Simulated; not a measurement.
# AgBr (Fm-3m): phonons against volume, part 2 of 3

Aim: how the vibrations of AgBr shift with volume, and the expansion that follows.

Measurements to reproduce:
- volume expansion coefficient 102.3 1e-6/K near room temperature (given in “Descriptors for thermal expansion in solids”, 2017, arXiv:1701.03966)

DFT PBE, scalar-relativistic, plane waves, PAW.

So far. Step 2 (Probe on a coarse mesh): The start is under 2.3 GPa at this level and looks like an insulator or semiconductor on this mesh. Step 4 (Tight relaxation): The residual pressure is 0.0020 GPa, small enough for phonons.

The database entry behind the starting cell differs from later determinations by our own check (about 0.6 % short of the room-temperature cell), so it need not match the best structure at ambient conditions.

### Step 5. Lattice dynamics at this volume, V/V0 1

Phonons at this volume give one point of F(V, T); meshes stay fixed along the series.

Input file input.yaml:

```yaml
crystal:
  lattice:
    - [0.0, 2.9204202271, 2.9204202271]
    - [2.9204202271, 0.0, 2.9204202271]
    - [2.9204202271, 2.9204202271, 0.0]
  atoms:
    - { symbol: Ag, position: [0.0, 0.0, 0.0] }
    - { symbol: Br, position: [0.5, 0.5, 0.5] }
kpoints:
  mp_grid: { grid: [8, 8, 8] }
hamiltonian:
  xc: pbe
scf:
  occupations: { method: fixed }
output:
  eigenvalues: true
phonons:
  method: dfpt
  dielectric: true
  rigid_motions: translations
  qmesh: [4, 4, 4]
  temperatures: { t_max: 1000, t_step: 50 }
  qpath:
    path:
      - [[0.0, 0.0, 0.0], [0.5, 0.0, 0.5], [0.625, 0.25, 0.625]]
      - [[0.375, 0.375, 0.75], [0.0, 0.0, 0.0], [0.5, 0.5, 0.5], [0.5, 0.25, 0.75], [0.5, 0.0, 0.5]]
    npoints: 10
```

Launch:

```bash
$ dft run input.yaml --threads 2 --pin off --max-ram 5120MiB --backend cpu --events-out ev --progress --plain --runs-dir out
```

Numbers of over 12 decimals in the logs are rounded to 6 here.

The program printed:

```text
[...]
Crystal: 2 atoms, lattice volume = 49.816 Å³
Basis set: ecut = 420 eV, 941 PW (Γ), exchange–correlation on 60×60×60 points (8 copies of the dense FFT grid, shifted against one another)
Bands: 17, of which v1, the nominal top of the filled ones, is band 13 counted from 1 (12 counted from 0)
Symmetry: 48 space group operations
k-points: 59 of 512 (irreducible under 8 space group operations, time reversal used)
[...]
SCF iter   1: F=—  HF=-10374.364570 eV  |F-HF|=—  |Δ(HF+E_count)|=         —  Δρ=3.09e-4  dr2=3.81e-5  ethr=1.77e-3  ⟨swp⟩=5.0  Hψ=4155  notcnv=0  defer=109
[...]
SCF iter   7: F=-10374.366238 eV  HF=-10374.366238 eV  |F-HF|=9.09e-12  |Δ(HF+E_count)|=   4.80e-9  Δρ=1.43e-7  dr2=7.98e-12  ethr=1.00e-12  ⟨swp⟩=8.9  Hψ=7105  notcnv=0
SCF 1 converged in 7 iterations: F = -10374.366238 eV  dr2 = 7.98e-12
[...]
DFPT response loops at Γ: preconditioner auto → none (the input reference at scf.mixing.eps_inf says where Resta's filter doesn't serve); β = 0.50; Broyden in place of MSR1
── the response to a field inside a basis, on 8×8×8 k-points: an SCF that follows is theirs, and a resumed run solves both again ──
Bands: 14, of which v1, the nominal top of the filled ones, is band 13 counted from 1 (12 counted from 0)
k-points: 60 of 512 (irreducible under 12 space group operations)
[...]
Eigensolver: Dense (60 Hₖ)
SCF iter   1: F=—  HF=-10374.363331 eV  |F-HF|=—  |Δ(HF+E_count)|=         —  Δρ=3.63e-4  dr2=7.52e-6  ethr=1.00e-1
[...]
SCF iter   4: F=-10374.363349 eV  HF=-10374.363349 eV  |F-HF|=8.31e-10  |Δ(HF+E_count)|=   1.85e-7  Δρ=1.10e-5  dr2=2.64e-8  ethr=6.03e-9
SCF 1 converged in 4 iterations: F = -10374.363349 eV  dr2 = 2.64e-8
[...]
NSCF: frozen V_eff on 29 k-points
[...]
DFPT response loops at q = (0, 0, 0.25) (fractional): preconditioner auto → Resta (q_TF=auto, 2.448 Å⁻¹)  ε∞=9.3 (no band partly filled); β = 1.00, the filter's whole step (`scf.mixing.beta` (0.50) is not read by the response loops at its default; to damp them type it under 1.00, their step now; it binds the ground state too); Broyden in place of MSR1
[...]
SCF converged after 7 iterations
Free energy (F): -10374.366238 eV
[...]
Internal energy: -10374.366238 eV  (E = F + TS)
E sigma→0 (E₀):  -10374.366238 eV
Fermi energy:    7.352823 eV
[...]
--- Band table (eV; the first three rows and the last of 59) ---
  k-point 0: bands = [... 9 lower, 4.7664, 5.6029, 5.6029, 5.6029, 8.0411, 17.2899, 17.2899, 17.2899]
  k-point 1: bands = [... 9 lower, 4.8041, 5.2541, 6.0246, 6.0246, 8.8509, 15.9681, 16.8916, 16.8916]
  k-point 2: bands = [... 9 lower, 4.8973, 5.2096, 6.6578, 6.6578, 10.1766, 14.5103, 15.6041, 15.6041]
  k-point 58: bands = [... 9 lower, 5.1266, 5.2328, 5.2328, 5.9625, 11.0675, 14.4861, 15.0188, 15.0188]
--- Phonons (Γ-DFPT): 2 representative perturbations + reference, on 59 of 512 k-points (Σ response iterations 6) ---
  k mesh reduced under 8 symmetry operations, with k and −k counted as one. Each operation leaves every solved perturbation unchanged. A smaller set is not considered because the run solves the response to a homogeneous field
  ASR residual: 1.469e-4 → 0.000e0 eV/Å²; symmetrization residual: 2.070e-5 eV/Å²
  ASR residual per site (eV/Å²): 9.67e-5 1.47e-4
  Γ frequencies (cm⁻¹): 0.00 0.00 0.00 67.69 67.69 67.69
  ε∞ (high-frequency dielectric tensor):
        5.922281     0.000000    -0.000000
        0.000000     5.922281    -0.000000
       -0.000000    -0.000000     5.922281
  ε⁰ (static dielectric tensor: ions relaxed, cell fixed):
       17.132790     0.000000     0.000000
        0.000000    17.132790     0.000000
        0.000000     0.000000    17.132790
  ε⁰ − ε∞ (ionic part):
       11.210509     0.000000     0.000000
        0.000000    11.210509     0.000000
        0.000000     0.000000    11.210509
  softest optical mode at Γ: 67.69 cm⁻¹; the repairs (sum rule, projections) moved no ω² at Γ by more than (0.96 cm⁻¹)²
  Born effective charges Z* (e; rows j = field, columns β = displacement):
    site 0:
         1.54497    0.00000    0.00000
         0.00000    1.54497    0.00000
        -0.00000   -0.00000    1.54497
    site 1:
        -1.54497   -0.00000   -0.00000
        -0.00000   -1.54497   -0.00000
         0.00000    0.00000   -1.54497
  Z* charge neutrality: 1.823e-4 e pre-enforcement
  solved inside a basis spanned on kpoints, on 8×8×8 k-points, its susceptibility summed on 12×12×12: ε∞ is read to err by 1.6e-2, Z* by 1.9e-2 e (field_mesh: kpoints solves on kpoints); Z* is corrected for what the basis lacks
  optical modes at Γ without the LO–TO term, one row a degenerate level:
      ω (cm⁻¹)  modes    IR ((D/Å)²/amu)
         67.69      3             3.5991
  optical modes at Γ + LO–TO along q̂ = [1.0000, 0.0000, 0.0000]:
      ω (cm⁻¹)  modes    IR ((D/Å)²/amu)
         67.69      2             2.3994
        115.13      1             1.1997
  optical modes at Γ + LO–TO along q̂ = [0.0000, 1.0000, 0.0000]:
      ω (cm⁻¹)  modes    IR ((D/Å)²/amu)
         67.69      2             2.3994
        115.13      1             1.1997
  optical modes at Γ + LO–TO along q̂ = [0.0000, 0.0000, 1.0000]:
      ω (cm⁻¹)  modes    IR ((D/Å)²/amu)
         67.69      2             2.3994
        115.13      1             1.1997
--- Phonons (arbitrary-q DFPT): 8 irreducible q on the 4×4×4 mesh ---
  q = [0.0000, 0.0000, 0.0000] (star 1, of the zone-centre solve; hermiticity 5.35e-5, symmetrization 1.96e-12): -0.00 -0.00 -0.00 67.69 67.69 67.69
  q = [0.0000, 0.0000, 0.2500] (star 8, 2 solved perturbations on 288 of 512 k-point pairs; hermiticity 1.27e-5, symmetrization 7.19e-12): 24.19 24.19 59.96 59.96 62.13 118.12
[...]
q = [0.0000, 0.2500, 0.2500] (star 6, 4 solved perturbations in 528 linear systems a pass and spin channel, the states on 164 of 512 k-point pairs; hermiticity 1.23e-5, symmetrization 5.04e-13): 24.05 24.05 68.08 80.34 80.34 99.83
[...]
sum rule: each row above includes the acoustic sum rule's correction from the zone centre's row sums; it moved no ω² by more than (0.71 cm⁻¹)²
  mesh force constants: q→R imaginary residual 4.52e-18; ASR residual 1.469e-4 → 0.000e0 eV/Å²; symmetrization residual 7.772e-16 eV/Å²
  interpolated dispersion: 63 rows × 6 modes
  density of states and harmonic sums: on the 20×20×20 q-mesh, interpolated from the force constants of a 4×4×4 supercell (with the dipole–dipole term)
  largest difference from the sums on the solved wave vectors: F 4.40e-3 eV, S 8.41e-6 and C_V 4.01e-6 eV/K
  zero-point energy: 0.024575 eV/cell   skipped modes (ω ≤ 0): 3   left out of the sums: 6.25e-5 of the cell's modes: C_V's classical limit lies that fraction below 3 k_B per atom; for a crystal, a wire or a layer, F and S can be off by more, and a phonons.interpolated_qmesh denser along its periods is the remedy for the sampling
```

The job ended after 3.2 min (2 threads of Arm Neoverse V2, shared host; peak memory 1.1 GiB).

Numbers from this step:

```yaml
gamma_frequencies: 0, 0, 0, 67.69, 67.69, 67.69 cm⁻¹ (negative: imaginary)
lowest_frequency_on_the_path: 0 cm⁻¹
zero_point_energy: 0.02457 eV/cell
point_group: m-3m
highest_frequency: 119.3 cm⁻¹
debye_temperature_from_the_second_moment: 134 K
```

LO-TO term included. Phonon branches along the path, in cm⁻¹:

| point | branch 1 | branch 2 | branch 3 | branch 4 | branch 5 | branch 6 |
| --- | --- | --- | --- | --- | --- | --- |
| Γ | 0 | 0 | 0 | 68 | 68 | 115 |
| halfway | 24 | 24 | 68 | 80 | 80 | 100 |
| X | 30 | 30 | 45 | 92 | 92 | 115 |
| halfway | 34 | 41 | 44 | 87 | 95 | 114 |
| U | 38 | 42 | 59 | 75 | 102 | 109 |
| jump to K | 38 | 42 | 59 | 75 | 102 | 109 |
| halfway | 21 | 29 | 53 | 70 | 83 | 111 |
| Γ | 0 | 0 | 0 | 68 | 68 | 115 |
| halfway | 24 | 24 | 60 | 60 | 62 | 118 |
| L | 14 | 14 | 55 | 55 | 89 | 119 |
| halfway | 37 | 48 | 59 | 73 | 82 | 115 |
| W | 39 | 39 | 66 | 81 | 104 | 104 |
| halfway | 34 | 44 | 49 | 88 | 95 | 112 |
| X | 30 | 30 | 45 | 92 | 92 | 115 |

The phonon branches as a text plot (rows in cm⁻¹):

```
    117 |*           **             *******************        **
    112 | **      ***  ****     ****                   **   ***
    107 |   *    *         *****                         * *
    102 |    ****        ** *                            ***
     97 |              **    **                         *   **
     92 |         *****                                       ***
     87 |        *     *       *                ****   *     **
     82 |      **       *       *              *    ***   ***
     77 |    **          ** **** *            *          *
     72 |  **                   * ***        *        **
     67 |**    **          *         ******          *  ***
     62 |    **  *               *  *      **       *  *   *
     57 |         **     ** ***  ***         **** *****     *
     52 |                      **          *     ***         *
     47 |   *       **  *         **                 ***
     42 |             ******              *         *   ** ******
     37 |               *******                       ********
     32 |  *        ****    *  *    *              * *        ***
     27 |       ****         ** *        *          *
     22 |    ***                ****       ****   **
     17 | * *                  *  ****    *    ** *
     12 |  *                        *   **       *
      7 | *                          *  *
      2 |*                            **
         Γ           X  U|K            Γ         L        W     X
```

The phonon density of states has structure finer than the step of the table below, so its rows give means over 5 cm⁻¹, whole bins alone (the curve runs from 0.5 to 120 cm⁻¹). Peaks (cm⁻¹: height): 38.5: 0.104, 43.5: 0.0820, 54.5: 0.142, 74.5: 0.106, 81.5: 0.0765, 111.5: 0.116.

Tetrahedra on 20 20 20, mean over bins of 1 cm⁻¹. Table of phonon density of states by wavenumber; means over each step:

| wavenumber (cm⁻¹) | phonon density of states (1/cm⁻¹/cell) |
| --- | --- |
| 5 | 4.3e-4 |
| 10 | 0.00213 |
| 15 | 0.00723 |
| 20 | 0.0264 |
| 25 | 0.0520 |
| 30 | 0.0704 |
| 35 | 0.0910 |
| 40 | 0.0732 |
| 45 | 0.0695 |
| 50 | 0.0298 |
| 55 | 0.0979 |
| 60 | 0.0658 |
| 65 | 0.0603 |
| 70 | 0.0612 |
| 75 | 0.0860 |
| 80 | 0.0644 |
| 85 | 0.0507 |
| 90 | 0.0365 |
| 95 | 0.0311 |
| 100 | 0.0226 |
| 105 | 0.0179 |
| 110 | 0.0957 |
| 115 | 0.0725 |

Harmonic. Thermo, by row:

| T (K) | F_vib (meV/atom) | S (J/mol-atom/K) | C_V (J/mol-atom/K) |
| --- | --- | --- | --- |
| 0 | 12.29 | 0 | 0 |
| 50 | 9.09 | 15.49 | 18.32 |
| 100 | -3 | 30.01 | 22.89 |
| 150 | -21.17 | 39.54 | 23.98 |
| 200 | -43.55 | 46.5 | 24.39 |
| 250 | -69.11 | 51.97 | 24.59 |
| 300 | -97.24 | 56.46 | 24.7 |
| 350 | -127.5 | 60.28 | 24.76 |
| 400 | -159.6 | 63.59 | 24.8 |
| 450 | -193.3 | 66.51 | 24.83 |
| 500 | -228.5 | 69.13 | 24.85 |
| 550 | -264.9 | 71.5 | 24.87 |
| 600 | -302.6 | 73.66 | 24.88 |
| 650 | -341.3 | 75.65 | 24.89 |
| 700 | -380.9 | 77.5 | 24.9 |
| 750 | -421.6 | 79.21 | 24.9 |
| 800 | -463 | 80.82 | 24.91 |
| 850 | -505.3 | 82.33 | 24.91 |
| 900 | -548.4 | 83.76 | 24.91 |
| 950 | -592.1 | 85.1 | 24.92 |
| 1000 | -636.5 | 86.38 | 24.92 |

The modes has structure finer than the step of the table below, so its rows give means over 5 cm⁻¹, whole bins alone (the curve runs from -10 to 133 cm⁻¹). Peaks (cm⁻¹: height): Ag 36.7: 0.0576, 54.7: 0.0724, 74.4: 0.0521, 112.2: 0.0115; Br 25.9: 0.0352, 78.0: 0.0318, 111.3: 0.0823.

Phonopy on the run's constants, 17x17x17 mesh, Gaussian sigma 2.0 cm⁻¹. Modes against wavenumber; means over each step; values in 1/cm⁻¹/cell:

| wavenumber (cm⁻¹) | Ag | Br |
| --- | --- | --- |
| -5 | 6.6e-6 | 5.1e-6 |
| 0 | 5.9e-5 | 4.4e-5 |
| 5 | 3.5e-4 | 2.6e-4 |
| 10 | 0.00127 | 0.00120 |
| 15 | 0.00360 | 0.00691 |
| 20 | 0.00891 | 0.0165 |
| 25 | 0.0203 | 0.0323 |
| 30 | 0.0390 | 0.0306 |
| 35 | 0.0550 | 0.0316 |
| 40 | 0.0515 | 0.0256 |
| 45 | 0.0468 | 0.0166 |
| 50 | 0.0397 | 0.00825 |
| 55 | 0.0656 | 0.0166 |
| 60 | 0.0434 | 0.0240 |
| 65 | 0.0366 | 0.0232 |
| 70 | 0.0402 | 0.0250 |
| 75 | 0.0497 | 0.0297 |
| 80 | 0.0361 | 0.0306 |
| 85 | 0.0203 | 0.0291 |
| 90 | 0.00951 | 0.0288 |
| 95 | 0.00554 | 0.0249 |
| 100 | 0.00335 | 0.0191 |
| 105 | 0.00323 | 0.0261 |
| 110 | 0.00928 | 0.0720 |
| 115 | 0.00902 | 0.0621 |
| 120 | 0.00192 | 0.0178 |
| 125 | 3.5e-5 | 4.2e-4 |
| 130 | 0 | 0 |

Born charge (rows field, columns displacement) (e), principal values of the symmetric part by kind of site:

| atom | atoms with these values | low | middle | high | mean |
| --- | --- | --- | --- | --- | --- |
| Ag1 | 1 | 1.54 | 1.54 | 1.54 | 1.54 |
| Br2 | 1 | -1.54 | -1.54 | -1.54 | -1.54 |

In full for Br2:

```
-1.54  0.00  0.00
 0.00 -1.54  0.00
 0.00  0.00 -1.54
```

ε∞:

```
5.92 0.00 0.00
0.00 5.92 0.00
0.00 0.00 5.92
```

No LO-TO term. Modes at Γ, with each element's share of the kinetic energy:

| mode | frequency (cm⁻¹) | symmetry | Ag % | Br % |
| --- | --- | --- | --- | --- |
| 1 | 0.0 | T1u | 57 | 43 |
| 2 | 0.0 | T1u | 57 | 43 |
| 3 | 0.0 | T1u | 57 | 43 |
| 4 | 67.7 | T1u | 43 | 57 |
| 5 | 67.7 | T1u | 43 | 57 |
| 6 | 67.7 | T1u | 43 | 57 |

Displacements in mode 4 (67.7 cm⁻¹), the largest set to 1:
```
Ag1  0.00 -0.74  0.31
Br2  0.00  1.00 -0.41
```

No mode is imaginary beyond numerical noise at the solved wavevectors.

### Step 6. Single point at a scaled cell, V/V0 1.015

Symmetry fixes every atom, so a single point at the scaled cell gives the energy and pressure of this member.

The cell differs from the one that the last finished run ended in (a 4.130 → 4.151 Å, b 4.130 → 4.151 Å, c 4.130 → 4.151 Å).

input.yaml, the sections that differ from step 5:

```yaml
crystal:
  lattice:
    - [0.0, 2.9349499202, 2.9349499202]
    - [2.9349499202, 0.0, 2.9349499202]
    - [2.9349499202, 2.9349499202, 0.0]
  atoms:
    - { symbol: Ag, position: [0.0, 0.0, 0.0] }
    - { symbol: Br, position: [0.5, 0.5, 0.5] }
output:
  forces: true
  stress: true
  eigenvalues: true
# kpoints, hamiltonian, scf: as in step 5
# phonons: removed
```

The program printed:

```text
[...]
Crystal: 2 atoms, lattice volume = 50.563 Å³
Basis set: ecut = 420 eV, 965 PW (Γ), exchange–correlation on 60×60×60 points (8 copies of the dense FFT grid, shifted against one another)
Bands: 17, of which v1, the nominal top of the filled ones, is band 13 counted from 1 (12 counted from 0)
Symmetry: 48 space group operations
[...]
k-points: 29 of 512
[...]
SCF iter   1: F=—  HF=-10374.363362 eV  |F-HF|=—  |Δ(HF+E_count)|=         —  Δρ=3.01e-4  dr2=4.22e-5  ethr=1.77e-3  ⟨swp⟩=5.0  Hψ=2037  notcnv=0  defer=52
[...]
SCF iter   6: F=-10374.364948 eV  HF=-10374.364948 eV  |F-HF|=3.27e-10  |Δ(HF+E_count)|=   5.54e-8  Δρ=1.04e-6  dr2=3.33e-10  ethr=2.43e-11  ⟨swp⟩=6.1  Hψ=2371  notcnv=0
SCF 1 converged in 6 iterations: F = -10374.364948 eV  dr2 = 3.33e-10
[...]
SCF converged after 6 iterations
Free energy (F): -10374.364948 eV
[...]
Internal energy: -10374.364948 eV  (E = F + TS)
E sigma→0 (E₀):  -10374.364948 eV
Fermi energy:    7.117267 eV
[...]
--- Stress (GPa, compression-positive) ---
       -0.552429       0.000000       0.000000
        0.000000      -0.552429      -0.000000
       -0.000000       0.000000      -0.552429
  P = ⅓ Tr σ = -0.5524 GPa (-5.524 kbar)
--- Band table (eV; the first three rows and the last of 29) ---
  k-point 0: bands = [... 9 lower, 4.5866, 5.4188, 5.4188, 5.4188, 7.8121, 17.0577, 17.0577, 17.0577]
  k-point 1: bands = [... 9 lower, 4.6228, 5.0685, 5.8268, 5.8268, 8.6109, 15.7407, 16.6500, 16.6500]
  k-point 2: bands = [... 9 lower, 4.7125, 5.0192, 6.4425, 6.4425, 9.9263, 14.2736, 15.3715, 15.3715]
  k-point 28: bands = [... 9 lower, 4.9331, 5.0426, 5.0426, 5.7645, 10.8118, 14.2466, 14.7788, 14.7788]
```

It took 0.72 s on 2 threads; peak memory 0.3 GiB.

This step gave:

```yaml
pressure: -0.5524 GPa
gap_on_the_k_mesh: 0.6948 eV
volume_per_atom: 25.28 Å³
```

At this level the gap is 0.69 eV on the k-mesh of the self-consistent run, which can miss the band edges.

### Step 7. Lattice dynamics at this volume, V/V0 1.015

Phonons at this volume give one point of F(V, T); meshes stay fixed along the series.

input.yaml, the sections that differ from step 6:

```yaml
output:
  eigenvalues: true
phonons:
  method: dfpt
  dielectric: true
  rigid_motions: translations
  qmesh: [4, 4, 4]
  temperatures: { t_max: 1000, t_step: 50 }
  qpath:
    path:
      - [[0.0, 0.0, 0.0], [0.5, 0.0, 0.5], [0.625, 0.25, 0.625]]
      - [[0.375, 0.375, 0.75], [0.0, 0.0, 0.0], [0.5, 0.5, 0.5], [0.5, 0.25, 0.75], [0.5, 0.0, 0.5]]
    npoints: 10
# crystal, kpoints, hamiltonian, scf: as in step 6
```

The program printed:

```text
[...]
Crystal: 2 atoms, lattice volume = 50.563 Å³
Basis set: ecut = 420 eV, 965 PW (Γ), exchange–correlation on 60×60×60 points (8 copies of the dense FFT grid, shifted against one another)
Bands: 17, of which v1, the nominal top of the filled ones, is band 13 counted from 1 (12 counted from 0)
Symmetry: 48 space group operations
k-points: 59 of 512 (irreducible under 8 space group operations, time reversal used)
[...]
interpolated dispersion: 63 rows × 6 modes
[...]
zero-point energy: 0.023382 eV/cell   skipped modes (ω ≤ 0): 16, of them read as no rigid motion or as one in doubt: 13 (3.000e-2 modes/cell left out, lowest -12.24 cm⁻¹)   left out of the sums: 5.06e-3 of the cell's modes: C_V's classical limit lies that fraction below 3 k_B per atom; for a crystal, a wire or a layer, F and S can be off by more, and a phonons.interpolated_qmesh denser along its periods is the remedy for the sampling
[key lines of the parts left out:]
SCF converged after 7 iterations
Free energy (F): -10374.364948 eV
Fermi energy:    7.117278 eV
```

The job ended after 3.2 min (2 threads; peak memory 1.2 GiB; 6.3 min of CPU time).

The lowest solved frequency is -12.2 cm⁻¹, so the cell is unstable here and gives no valid free energy. The highest zone-centre mode (no LO–TO term) moved by -8.2 % for a volume change of +1.5 %.

### Step 8. A cell at another volume, V/V0 0.985

Symmetry fixes every atom, so a single point at the scaled cell gives the energy and pressure of this member.

The cell differs from the one that the last finished run ended in (a 4.151 → 4.109 Å, b 4.151 → 4.109 Å, c 4.151 → 4.109 Å).

input.yaml, the sections that differ from step 7:

```yaml
crystal:
  lattice:
    - [0.0, 2.9057445009, 2.9057445009]
    - [2.9057445009, 0.0, 2.9057445009]
    - [2.9057445009, 2.9057445009, 0.0]
  atoms:
    - { symbol: Ag, position: [0.0, 0.0, 0.0] }
    - { symbol: Br, position: [0.5, 0.5, 0.5] }
output:
  forces: true
  stress: true
  eigenvalues: true
# kpoints, hamiltonian, scf: as in step 7
# phonons: removed
```

The program printed:

```text
[...]
Crystal: 2 atoms, lattice volume = 49.068 Å³
Basis set: ecut = 420 eV, 941 PW (Γ), exchange–correlation on 60×60×60 points (8 copies of the dense FFT grid, shifted against one another)
Bands: 17, of which v1, the nominal top of the filled ones, is band 13 counted from 1 (12 counted from 0)
Symmetry: 48 space group operations
[...]
k-points: 29 of 512
[...]
P = ⅓ Tr σ = 0.6118 GPa (6.118 kbar)
--- Band table (eV; the first three rows and the last of 29) ---
  k-point 0: bands = [... 9 lower, 4.9509, 5.7931, 5.7931, 5.7931, 8.2784, 17.5292, 17.5292, 17.5292]
  k-point 1: bands = [... 9 lower, 4.9900, 5.4456, 6.2286, 6.2286, 9.0993, 16.2019, 17.1400, 17.1400]
  k-point 2: bands = [... 9 lower, 5.0869, 5.4055, 6.8799, 6.8799, 10.4349, 14.7541, 15.8436, 15.8436]
  k-point 28: bands = [... 9 lower, 5.3253, 5.4285, 5.4285, 6.1662, 11.3312, 14.7331, 15.2657, 15.2657]
[key lines of the parts left out:]
SCF converged after 6 iterations
Free energy (F): -10374.364833 eV
Fermi energy:    7.595943 eV
```

Run time: 0.71 s. Hardware: 2 threads; peak memory 0.3 GiB; 1.3 s of CPU time.

The run ends at a pressure of 0.61 GPa.

(Continued in part 3 of 3.)

[Logs are printed without paths, hosts, clocks, repeated set-up lines and the standing remarks that a program may print on its own settings, such as how far it seeks lower states.]

[Hosts, paths, dates, database ids (printed as entryN), source tags and the programs' standing remarks are cut or masked in the printed files.]

[A step with changed settings may run another functional than the one named; its input shows which.]

[Pressures of single members of a volume series are the stress at the run's cutoff; with an incomplete basis they can lie off −dE/dV of the same runs, and they are not shown converged.]
